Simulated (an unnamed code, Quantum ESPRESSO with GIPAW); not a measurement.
# CsCdCl3: relaxing the structure ahead of an NMR calculation

Aim: relax the atoms and cell of CsCdCl3 and see how far that moves its NMR shieldings.

Program: the unnamed code. Level of theory: DFT, LDA, plane-wave PAW, default files, scalar-relativistic, relaxation. Results are calculated unless marked as measured.

The database entry behind the starting cell is an old determination (1928), so it need not match the best structure at ambient conditions.

### 1. Set-up

The structure is cubic, space group Pm-3m (No. 221). Conventional cell: a = 5.200 Å, b = 5.200 Å, c = 5.200 Å, α = 90.00°, β = 90.00°, γ = 90.00°. Nearest to Cs lie 12 Cl at 3.68 Å. Cd has 6 Cl at 2.60 Å nearest. Nearest to Cl lie 2 Cd at 2.60 Å and 4 Cs at 3.68 Å. Farther neighbours and most contacts between anions are not listed.

As a file:

```cif
data_structure
_symmetry_space_group_name_H-M 'Pm-3m'
_symmetry_Int_Tables_number 221
_cell_length_a 5.2000
_cell_length_b 5.2000
_cell_length_c 5.2000
_cell_angle_alpha 90.000
_cell_angle_beta 90.000
_cell_angle_gamma 90.000
_cell_volume 140.61
loop_
_atom_site_label
_atom_site_type_symbol
_atom_site_symmetry_multiplicity
_atom_site_Wyckoff_symbol
_atom_site_fract_x
_atom_site_fract_y
_atom_site_fract_z
_atom_site_occupancy
Cs1 Cs 1 a 0.00000 0.00000 0.00000 1
Cd1 Cd 1 b 0.50000 0.50000 0.50000 1
Cl1 Cl 3 c 0.50000 0.50000 0.00000 1
```

The unnamed code does the relaxation; the shieldings come from Quantum ESPRESSO with GIPAW.

### 2. A first single point

A self-consistent run at fixed geometry supplies the density and the potential.

File input.yaml:

```yaml
crystal:
  lattice:
    - [5.2, 0.0, 0.0]
    - [0.0, 5.2, 0.0]
    - [0.0, 0.0, 5.2]
  atoms:
    - { symbol: Cs, position: [0.0, 0.0, 0.0] }
    - { symbol: Cd, position: [0.5, 0.5, 0.5] }
    - { symbol: Cl, position: [0.5, 0.5, 0.0] }
    - { symbol: Cl, position: [0.5, 0.0, 0.5] }
    - { symbol: Cl, position: [0.0, 0.5, 0.5] }
kpoints:
  mp_grid: { grid: [4, 4, 4] }
scf:
  occupations: { method: fermi_dirac, width: 0.02 }
hamiltonian:
  xc: lda
output:
  forces: true
  stress: true
  efg: { quadrupole_moments_barn: { Cs: -0.00343, Cl: -0.08112 } }
```

Run with:

```console
dft run input.yaml --threads 2 --pin off --max-ram 4096MiB --backend cpu --events-out ev --progress --plain --runs-dir out
```

Numbers of over 12 decimals in the logs are rounded to 6 here.

Log:

```text
Cd, Cs: output.efg is read without spin–orbit coupling, which moves field gradients at and beside such atoms by some per cent and up to a factor of two; PAW files take it under magnetization.noncollinear and magnetization.spin_orbit
Engine: dft, aarch64-unknown-linux-gnu
Pseudopotentials: kind: paw
Pseudopotential: Cs, paw, valence charge 9, recommended cutoff 420 eV (normal), Cs.paw
Pseudopotential: Cd, paw, valence charge 20, recommended cutoff 420 eV (normal), Cd.paw
Pseudopotential: Cl, paw, valence charge 7, recommended cutoff 420 eV (normal), Cl.paw
Functional definition: SPW92
  exchange = slater_x
  correlation = pw_c
Crystal: 5 atoms, lattice volume = 140.608 Å³
Basis set: ecut = 420 eV, 2777 PW (Γ)
Bands: 30, of which v1, the nominal top of the filled ones, is band 25 counted from 1 (24 counted from 0)
Symmetry: 48 space group operations
Space group: Pm-3m (ITA 221), of the structure as read, at distance tolerance 5.2e-5 Å
k-points: 10 of 64
Non-local potential: Cs, projectors of the file, l = 0: 3, l = 1: 2, l = 2: 2, l = 3: 2
Non-local potential: Cd, projectors of the file, l = 0: 3, l = 1: 2, l = 2: 2, l = 3: 1
Non-local potential: Cl, projectors of the file, l = 0: 2, l = 1: 2, l = 2: 2
PAW form: soft (Blöchl's): semilocal exchange-correlation on the pseudo side does not see the compensation charge
PAW frozen core: Cs, regenerated for the run's functional, and the local potential with it (the file was generated under x = pbe(κ = 0.804, μ = 0.219515), c = pbe(β = 0.066725))
PAW frozen core: Cd, regenerated for the run's functional, and the local potential with it (the file was generated under x = pbe(κ = 0.804, μ = 0.219515), c = pbe(β = 0.066725))
PAW frozen core: Cl, regenerated for the run's functional, and the local potential with it (the file was generated under x = pbe(κ = 0.804, μ = 0.219515), c = pbe(β = 0.066725))
PAW one-centre angular grid: Cs, 194 points (default); XC on 64 Gauss nodes
PAW one-centre angular grid: Cd, 590 points (default); XC on 64 Gauss nodes
PAW one-centre angular grid: Cl, 110 points (default); XC on 64 Gauss nodes
Initial density: superposition of atomic densities (neutral atoms: chi_scale 0, normalization atom), corrected by the library's trained network
Initial wavefunctions: pseudopotential atomic-orbital guess
Functional: x = slater, c = lda
SCF iter   1: F=—  HF=-16762.450556 eV  |F-HF|=—  |Δ(HF+E_count)|=         —  Δρ=7.35e-3  dr2=7.21e-2  ethr=1.77e-3  ⟨swp⟩=7.9  Hψ=1386  notcnv=0
preconditioner: auto → Resta (q_TF=auto, 2.296 Å⁻¹)  ε∞=3.7  [insulator: Δε(μ)=1.389 eV  Ē_g=12.417 eV  σ=0.020 eV  W_gap=1.00  n_scr=26 (ndim 8)  ℏωp=20.3 eV  f_vac=0.041  D(μ)=0.00/eV (n_scr^D=0)  ε∞_Penn≈3.7]
SCF iter   2: F=—  HF=-16762.430023 eV  |F-HF|=—  |Δ(HF+E_count)|=   2.05e-2  Δρ=3.32e-3  dr2=1.33e-2  ethr=1.44e-4  ⟨swp⟩=2.6  Hψ=622  notcnv=0  defer=10
SCF iter   3: F=—  HF=-16762.426261 eV  |F-HF|=—  |Δ(HF+E_count)|=   3.76e-3  Δρ=8.05e-4  dr2=6.33e-4  ethr=2.66e-5  ⟨swp⟩=2.0  Hψ=467  notcnv=0
automatic band count: iteration 3 solves 29 bands in place of 30: the levels show a gap, and the empty bands left out lie too high to hold charge; the band table lists the bands solved (type scf.n_extra_bands for more)
SCF iter   4: F=—  HF=-16762.426199 eV  |F-HF|=—  |Δ(HF+E_count)|=   6.14e-5  Δρ=1.97e-4  dr2=5.67e-5  ethr=1.27e-6  ⟨swp⟩=2.7  Hψ=518  notcnv=0
SCF iter   5: F=—  HF=-16762.426180 eV  |F-HF|=—  |Δ(HF+E_count)|=   1.95e-5  Δρ=5.44e-5  dr2=4.61e-6  ethr=1.13e-7  ⟨swp⟩=2.1  Hψ=517  notcnv=0
SCF iter   6: F=—  HF=-16762.426182 eV  |F-HF|=—  |Δ(HF+E_count)|=   2.30e-6  Δρ=9.01e-6  dr2=2.39e-7  ethr=9.22e-9  ⟨swp⟩=2.6  Hψ=470  notcnv=0
SCF iter   7: F=-16762.426182 eV  HF=-16762.426182 eV  |F-HF|=1.68e-9  |Δ(HF+E_count)|=   1.96e-8  Δρ=1.94e-6  dr2=9.34e-9  ethr=2.00e-10  ⟨swp⟩=4.0  Hψ=1040  notcnv=0
SCF 1 converged in 7 iterations: F = -16762.426182 eV  dr2 = 9.34e-9
[...]
SCF converged after 7 iterations
Free energy (F): -16762.426182 eV
Harris-Foulkes:  -16762.426182 eV  (|F-HF|=1.68e-9)
Internal energy: -16762.426182 eV  (E = F + TS)
E sigma→0 (E₀):  -16762.426182 eV
Fermi energy:    4.473773 eV
--- Per-component energies (eV) ---
  E_band       = -629.883819
  E_kinetic    = 1130.389331
  E_local      = -5640.935693  (includes V_loc(G=0)·N_el)
  E_nonlocal   = 165.995637
  E_hartree    = 2493.986446
  E_xc         = -665.459510
  E_vxc        = -711.577484  (∫ρ·V_xc dr)
  E_paw        = -10727.633918  (= ΣΔE_a)
  E_vpaw       = -561.732414  (= ΣTr[D̂ρ^β])
  E_aug_tail   = 0.000305  (compensation charges beyond the density's cutoff)
  E_ewald      = -3520.377381
  E_core_change = 1.608600  (= ΣΔE_core)
  E_smearing   = -0.000000  (= −TS)
  E_closure    = 0.000000  (closes the sum)
  Σ components = -16762.426182   (vs F -16762.426182, Δ=0.00e0)
--- Forces (eV/Å), atoms counted from 1 ---
  atom   1  Cs    -0.00000000     0.00000000     0.00000000
  atom   2  Cd     0.00000000     0.00000000     0.00000000
  atom   3  Cl     0.00000000    -0.00000000     0.00000000
  atom   4  Cl    -0.00000000    -0.00000000     0.00000000
  atom   5  Cl     0.00000000     0.00000000    -0.00000000
  max |Σ_I F_I| component: 6.88e-29 eV/Å
--- Stress (GPa, compression-positive) ---
       -1.903414      -0.000000       0.000000
        0.000000      -1.903414       0.000000
        0.000000       0.000000      -1.903414
  P = ⅓ Tr σ = -1.9034 GPa (-19.034 kbar)
--- PAW observables at the nuclei: V_zz in 10²¹ V/m², potentials from the cell's mean, atoms counted from 1 ---
  atom   1  Cs V_zz =    -0.000000   η = 0.0000   by run symmetry: forbidden   C_q = +0.0000 MHz
            electrostatic potential = -9374.522317 V   contact ρ = none
  atom   2  Cd V_zz =    +0.000000   η = 0.0000   by run symmetry: forbidden
            electrostatic potential = -7702.167667 V   contact ρ = none
  atom   3  Cl V_zz =   +14.397154   η = 0.0000   by run symmetry: allowed   C_q = -28.2396 MHz
            electrostatic potential = -1775.838996 V   contact ρ = none
  atom   4  Cl V_zz =   +14.397154   η = 0.0000   by run symmetry: allowed   C_q = -28.2396 MHz
            electrostatic potential = -1775.838996 V   contact ρ = none
  atom   5  Cl V_zz =   +14.397154   η = 0.0000   by run symmetry: allowed   C_q = -28.2396 MHz
            electrostatic potential = -1775.838996 V   contact ρ = none
```

The job ended after 7.9 s (2 threads of Arm Neoverse N1, shared host; peak memory 0.46 GiB).

Reading the cycles: dr2 is the Hartree energy of the density residual (eV), the measure of convergence; HF is the Harris–Foulkes estimate of the energy, which meets the free energy F at convergence.

| Property | Result |
| --- | --- |
| free energy | -16762.4262 eV |
| Fermi energy | 4.474 eV |
| gap by band count | 1.511 eV |
| electrons | 50 |
| symmetry operations | 48 |
| pressure | -1.903 GPa |

At -1.9 GPa the cell is away from the equilibrium volume of this level: left free, it would shrink.

### 3. Relaxing the atoms

Cell and atoms are relaxed together, until forces and stress fall under their thresholds.

input.yaml, the sections that differ from step 2:

```yaml
scf:
  occupations: { method: fixed }
relax:
  f_tol: 0.015
  max_steps: 80
  cell: {}
output:
  forces: true
  write_density: true
  write_potential: true
  elf: true
  volumetric_format: npy
# crystal, kpoints, hamiltonian: as in step 2
```

Log:

```text
[...]
Crystal: 5 atoms, lattice volume = 140.608 Å³
Basis set: ecut = 420 eV, 2777 PW (Γ)
Bands: 30, of which v1, the nominal top of the filled ones, is band 25 counted from 1 (24 counted from 0)
[... 1 set-up line as in the run before ...]
[...]
k-points: 10 of 64
[...]
SCF iter   1: F=—  HF=-16762.450577 eV  |F-HF|=—  |Δ(HF+E_count)|=         —  Δρ=7.35e-3  dr2=7.21e-2  ethr=1.77e-3  ⟨swp⟩=5.0  Hψ=1098  notcnv=0  defer=19
[...]
SCF iter   7: F=-16762.426182 eV  HF=-16762.426182 eV  |F-HF|=1.62e-9  |Δ(HF+E_count)|=   2.05e-8  Δρ=1.92e-6  dr2=9.26e-9  ethr=2.00e-10  ⟨swp⟩=8.0  Hψ=1803  notcnv=0
SCF 1 converged in 7 iterations: F = -16762.426182 eV  dr2 = 9.26e-9
[...]
relax step   1: F+E_penalty+E_count = -16762.42618216 eV  Δ(F+E_penalty+E_count) = +0.000e0 eV  max|allowed force component| = 8.464e-29 eV/Å  Δτ_max = 0.0000 Å  P = -1.903 GPa  Ω = 140.608 Å³  (7 SCF iters, dr2 threshold 1.00e-7 eV, accepted)
[...]
relax step   2: F+E_penalty+E_count = -16762.46916798 eV  Δ(F+E_penalty+E_count) = -4.299e-2 eV  max|allowed force component| = 4.102e-29 eV/Å  Δτ_max = 0.0000 Å  P = -0.238 GPa  Ω = 134.438 Å³  energy of the carried Pulay correction = +2.730e-4 eV  (5 SCF iters, dr2 threshold 5.00e-7 eV, accepted)
[...]
relax step   3: F+E_penalty+E_count = -16762.46976648 eV  Δ(F+E_penalty+E_count) = -5.985e-4 eV  max|allowed force component| = 3.954e-29 eV/Å  Δτ_max = 0.0000 Å  P = +0.025 GPa  Ω = 133.601 Å³  energy of the carried Pulay correction = +3.110e-4 eV  (5 SCF iters, dr2 threshold 1.42e-7 eV, accepted)
[...]
relax step   4: F+E_penalty+E_count = -16762.46943568 eV  Δ(F+E_penalty+E_count) = +3.308e-4 eV  max|allowed force component| = 2.896e-29 eV/Å  Δτ_max = 0.0000 Å  P = +0.026 GPa  Ω = 133.601 Å³  stress off target by 2.64e-2 GPa  SCF on the basis re-selected at this cell (its energy is not comparable with the rows above)  (5 SCF iters)
basis re-selected at this cell: Δ(F+E_penalty+E_count) = +3.308e-4 eV, ΔP = +0.001 GPa vs the last step (what re-selecting the basis moved, of the pressure what is left beyond the Pulay correction that the steps carried, after the strain that the cell walked since its last selection, with what the two solves' SCF thresholds leave and, on support functions, any second-order correction that the steps lacked; it is no m [...]
SCF converged after 5 iterations
Free energy (F): -16762.469436 eV
[...]
Internal energy: -16762.469436 eV  (E = F + TS)
E sigma→0 (E₀):  -16762.469436 eV
Fermi energy:    4.387193 eV
[...]
--- Stress (GPa, compression-positive) ---
        0.026357      -0.000000       0.000000
       -0.000000       0.026357       0.000000
        0.000000       0.000000       0.026357
  P = ⅓ Tr σ = 0.0264 GPa (0.264 kbar)
--- Band table (eV; the first three rows and the last of 10) ---
  k-point 0: bands = [... 21 lower, 3.2653, 3.6572, 3.6572, 3.6572, 5.9774, 9.9348, 10.0876, 10.0876, ... 1 higher]
  k-point 1: bands = [... 21 lower, 3.2292, 3.2292, 3.5473, 3.5473, 7.2068, 10.5763, 10.7185, 10.8737, ... 1 higher]
  k-point 2: bands = [... 21 lower, 3.3066, 3.3066, 3.3389, 3.3389, 8.8570, 11.3144, 11.5330, 11.9958, ... 1 higher]
  k-point 9: bands = [... 21 lower, 3.9718, 3.9718, 4.3872, 4.3872, 9.9739, 9.9739, 9.9739, 11.5874, ... 1 higher]
--- Relaxed structure (3 steps of the walk, 3 accepted, 1 SCFs on fresh bases) ---
  F+E_penalty+E_count = -16762.46943568 eV   max|allowed force component| = 2.896e-29 eV/Å   (the final SCF, on the basis selected at the relaxed cell)
  cell:  # Å, volume = 133.6008 Å³
    - [5.112144, 0, 0]
    - [0, 5.112144, 0]
    - [0.0, 0, 5.112144]
  atoms:
    - { symbol: Cs, position: [0, 0, 0] }
    - { symbol: Cd, position: [0.5, 0.5, 0.5] }
    - { symbol: Cl, position: [0.5, 0.5, 0] }
    - { symbol: Cl, position: [0.5, 0, 0.5] }
    - { symbol: Cl, position: [0, 0.5, 0.5] }
```

The job ended after 15 s (2 threads; peak memory 0.4 GiB).

The steps of the relaxation:

| step | energy less that of the first step (eV) | largest force component (eV/Å) | pressure (GPa) | volume (Å³) |
| --- | --- | --- | --- | --- |
| 1 | 0.0000 | 0.0000 | -1.90 | 140.61 |
| 2 | -0.0430 | 0.0000 | -0.24 | 134.44 |
| 3 | -0.0436 | 0.0000 | 0.03 | 133.60 |
| 4* | -0.0433 | 0.0000 | 0.03 | 133.60 |

Relaxation steps marked * repeat the geometry before them on a plane-wave basis chosen anew for their cell, so energy and pressure can jump there.

Forces are held to the 48 operations that the run works with; a distortion that breaks them can't arise in this run.

| conventional cell, symmetrised | before | after | change |
| --- | --- | --- | --- |
| a (Å) | 5.200 | 5.112 | -1.7 % |
| b (Å) | 5.200 | 5.112 | -1.7 % |
| c (Å) | 5.200 | 5.112 | -1.7 % |
| volume (Å³/atom) | 28.12 | 26.72 | -5.0 % |

Final coordinates:

```cif
data_structure
_symmetry_space_group_name_H-M 'P 1'
_symmetry_Int_Tables_number 1
_cell_length_a 5.1121
_cell_length_b 5.1121
_cell_length_c 5.1121
_cell_angle_alpha 90.000
_cell_angle_beta 90.000
_cell_angle_gamma 90.000
_cell_volume 133.60
loop_
_atom_site_label
_atom_site_type_symbol
_atom_site_fract_x
_atom_site_fract_y
_atom_site_fract_z
_atom_site_occupancy
Cs1 Cs 0.00000 0.00000 0.00000 1
Cd2 Cd 0.50000 0.50000 0.50000 1
Cl3 Cl 0.50000 0.50000 0.00000 1
Cl4 Cl 0.50000 0.00000 0.50000 1
Cl5 Cl 0.00000 0.50000 0.50000 1
```

The relaxation ends with a pressure of 0.03 GPa.

### 4. Shieldings on the relaxed structure

The current that a uniform magnetic field induces gives the shielding at each nucleus.

pw.x and gipaw.x (a patched development version of Quantum ESPRESSO), LDA, 55 Ry, mesh 4×4×4.

File nmr.in:

```
&inputgipaw
  job = 'nmr'
  prefix = 'x'
  tmp_dir = './tmp/'
  restart_mode = 'from_scratch'
  verbosity = 'low'
  q_gipaw = 0.01
  spline_ps = .true.
  conv_threshold = 1.0d-14
  use_nmr_macroscopic_shape = .false.
  pawproj(1) = .true.
  pawproj(2) = .true.
  pawproj(3) = .true.
/
```

Run with:

```console
mpirun -np 2 gipaw.x -in nmr.in > nmr.out
```

Log:

```text
[a note of our patched build left out]

     Parallelizing q-star over 1 images

     IMPORTANT: XC functional enforced from input :
     Exchange-correlation= PZ
                           (   1   1   0   0   0   0   0)
     Any further DFT definition will be discarded
     Please, verify this is what you really want

     In Cs.lda-spn-kjpaw_psl.1.0.0-gipaw.UPF the largest augmentation function (projectors 1 and 5, L = 1) is 16.7 times
     as large as its charge; the limit is 4.5
     Functions over the limit replaced by smooth ones with the moment of the charge, as in the saved run: 3

     In Cd.lda-n-kjpaw_psl.1.0.0-gipaw.UPF the largest augmentation function (projectors 1 and 4, L = 1) is 15.0 times
     as large as its charge; the limit is 4.5
     Functions over the limit replaced by smooth ones with the moment of the charge, as in the saved run: 1
[...]
projs nearly linearly dependent: l=0  n1,n2= 2, 3  s=  0.99605075
[...]
alpha_pv=     38.1758 eV

     spline_ps is .false., expect some extrapolation errors

[...]
Atom  3  Cl  pos: (  0.500000  0.500000  0.000000)  para_lq sigma:         166.12
[...]
Atom  4  Cl  pos: (  0.500000  0.000000  0.500000)  para_lq sigma:         166.12
[...]
Atom  5  Cl  pos: (  0.000000  0.500000  0.500000)  para_lq sigma:         166.12
[...]
Total NMR chemical shifts in ppm: ---------------------------------------
     (adopting the Simpson convention for anisotropy and asymmetry)-----------

     Atom  1  Cs  pos: (  0.000000  0.000000 -0.000000)  Total sigma:        5342.50
[...]
Cs      1    anisotropy:      0.00    eta:    0.0000
[...]
Atom  2  Cd  pos: (  0.500000  0.500000  0.500000)  Total sigma:        3365.98
[...]
Cd      2    anisotropy:     -0.00    eta:    0.0000
[...]
Atom  3  Cl  pos: (  0.500000  0.500000  0.000000)  Total sigma:         734.20
[...]
Cl      3    anisotropy:    134.88    eta:    0.0000
[...]
Atom  4  Cl  pos: (  0.500000  0.000000  0.500000)  Total sigma:         734.20
[...]
Atom  5  Cl  pos: (  0.000000  0.500000  0.500000)  Total sigma:         734.20
[...]
```

Before and after:

| site | atom no. | mean bond before (Å) | after (Å) | σ_iso before (ppm) | after (ppm) |
| --- | --- | --- | --- | --- | --- |
| Cs | 1 | 3.677 | 3.615 | 5402.1 | 5342.5 |
| Cd | 2 | 2.600 | 2.556 | 3467.7 | 3366.0 |
| Cl | 3 | 3.318 | 3.262 | 729.1 | 734.2 |

### 5. What came out

- σ_iso of Cs: 5342 ppm
- σ_iso of Cd: 3366 ppm
- σ_iso of Cl: 734.2 ppm

In words: The largest change of shielding is -101.7 ppm, on Cd. The largest move of an atom is 0.000 Å in the cell's frame. Spin-orbit coupling is missing, which matters for Cs. The scalar-relativistic files are used with non-relativistic response operators, which weighs most on the heavy atoms' own shieldings. This build of gipaw.x prints that it is not audited and that its numbers are no references by themselves. The session's other runs are not shown; 2 of its 14 runs failed.

[Banner, clock, file and message-heading lines were taken out of the pw.x and gipaw.x logs.]

[Logs are printed without paths, hosts, clocks, repeated set-up lines and the standing remarks that a program may print on its own settings, such as how far it seeks lower states.]

[Hosts, paths, dates, database ids (printed as entryN), source tags and the programs' standing remarks are cut or masked in the printed files.]

[This study's Quantum ESPRESSO runs used a patched development version (8.0dev).]
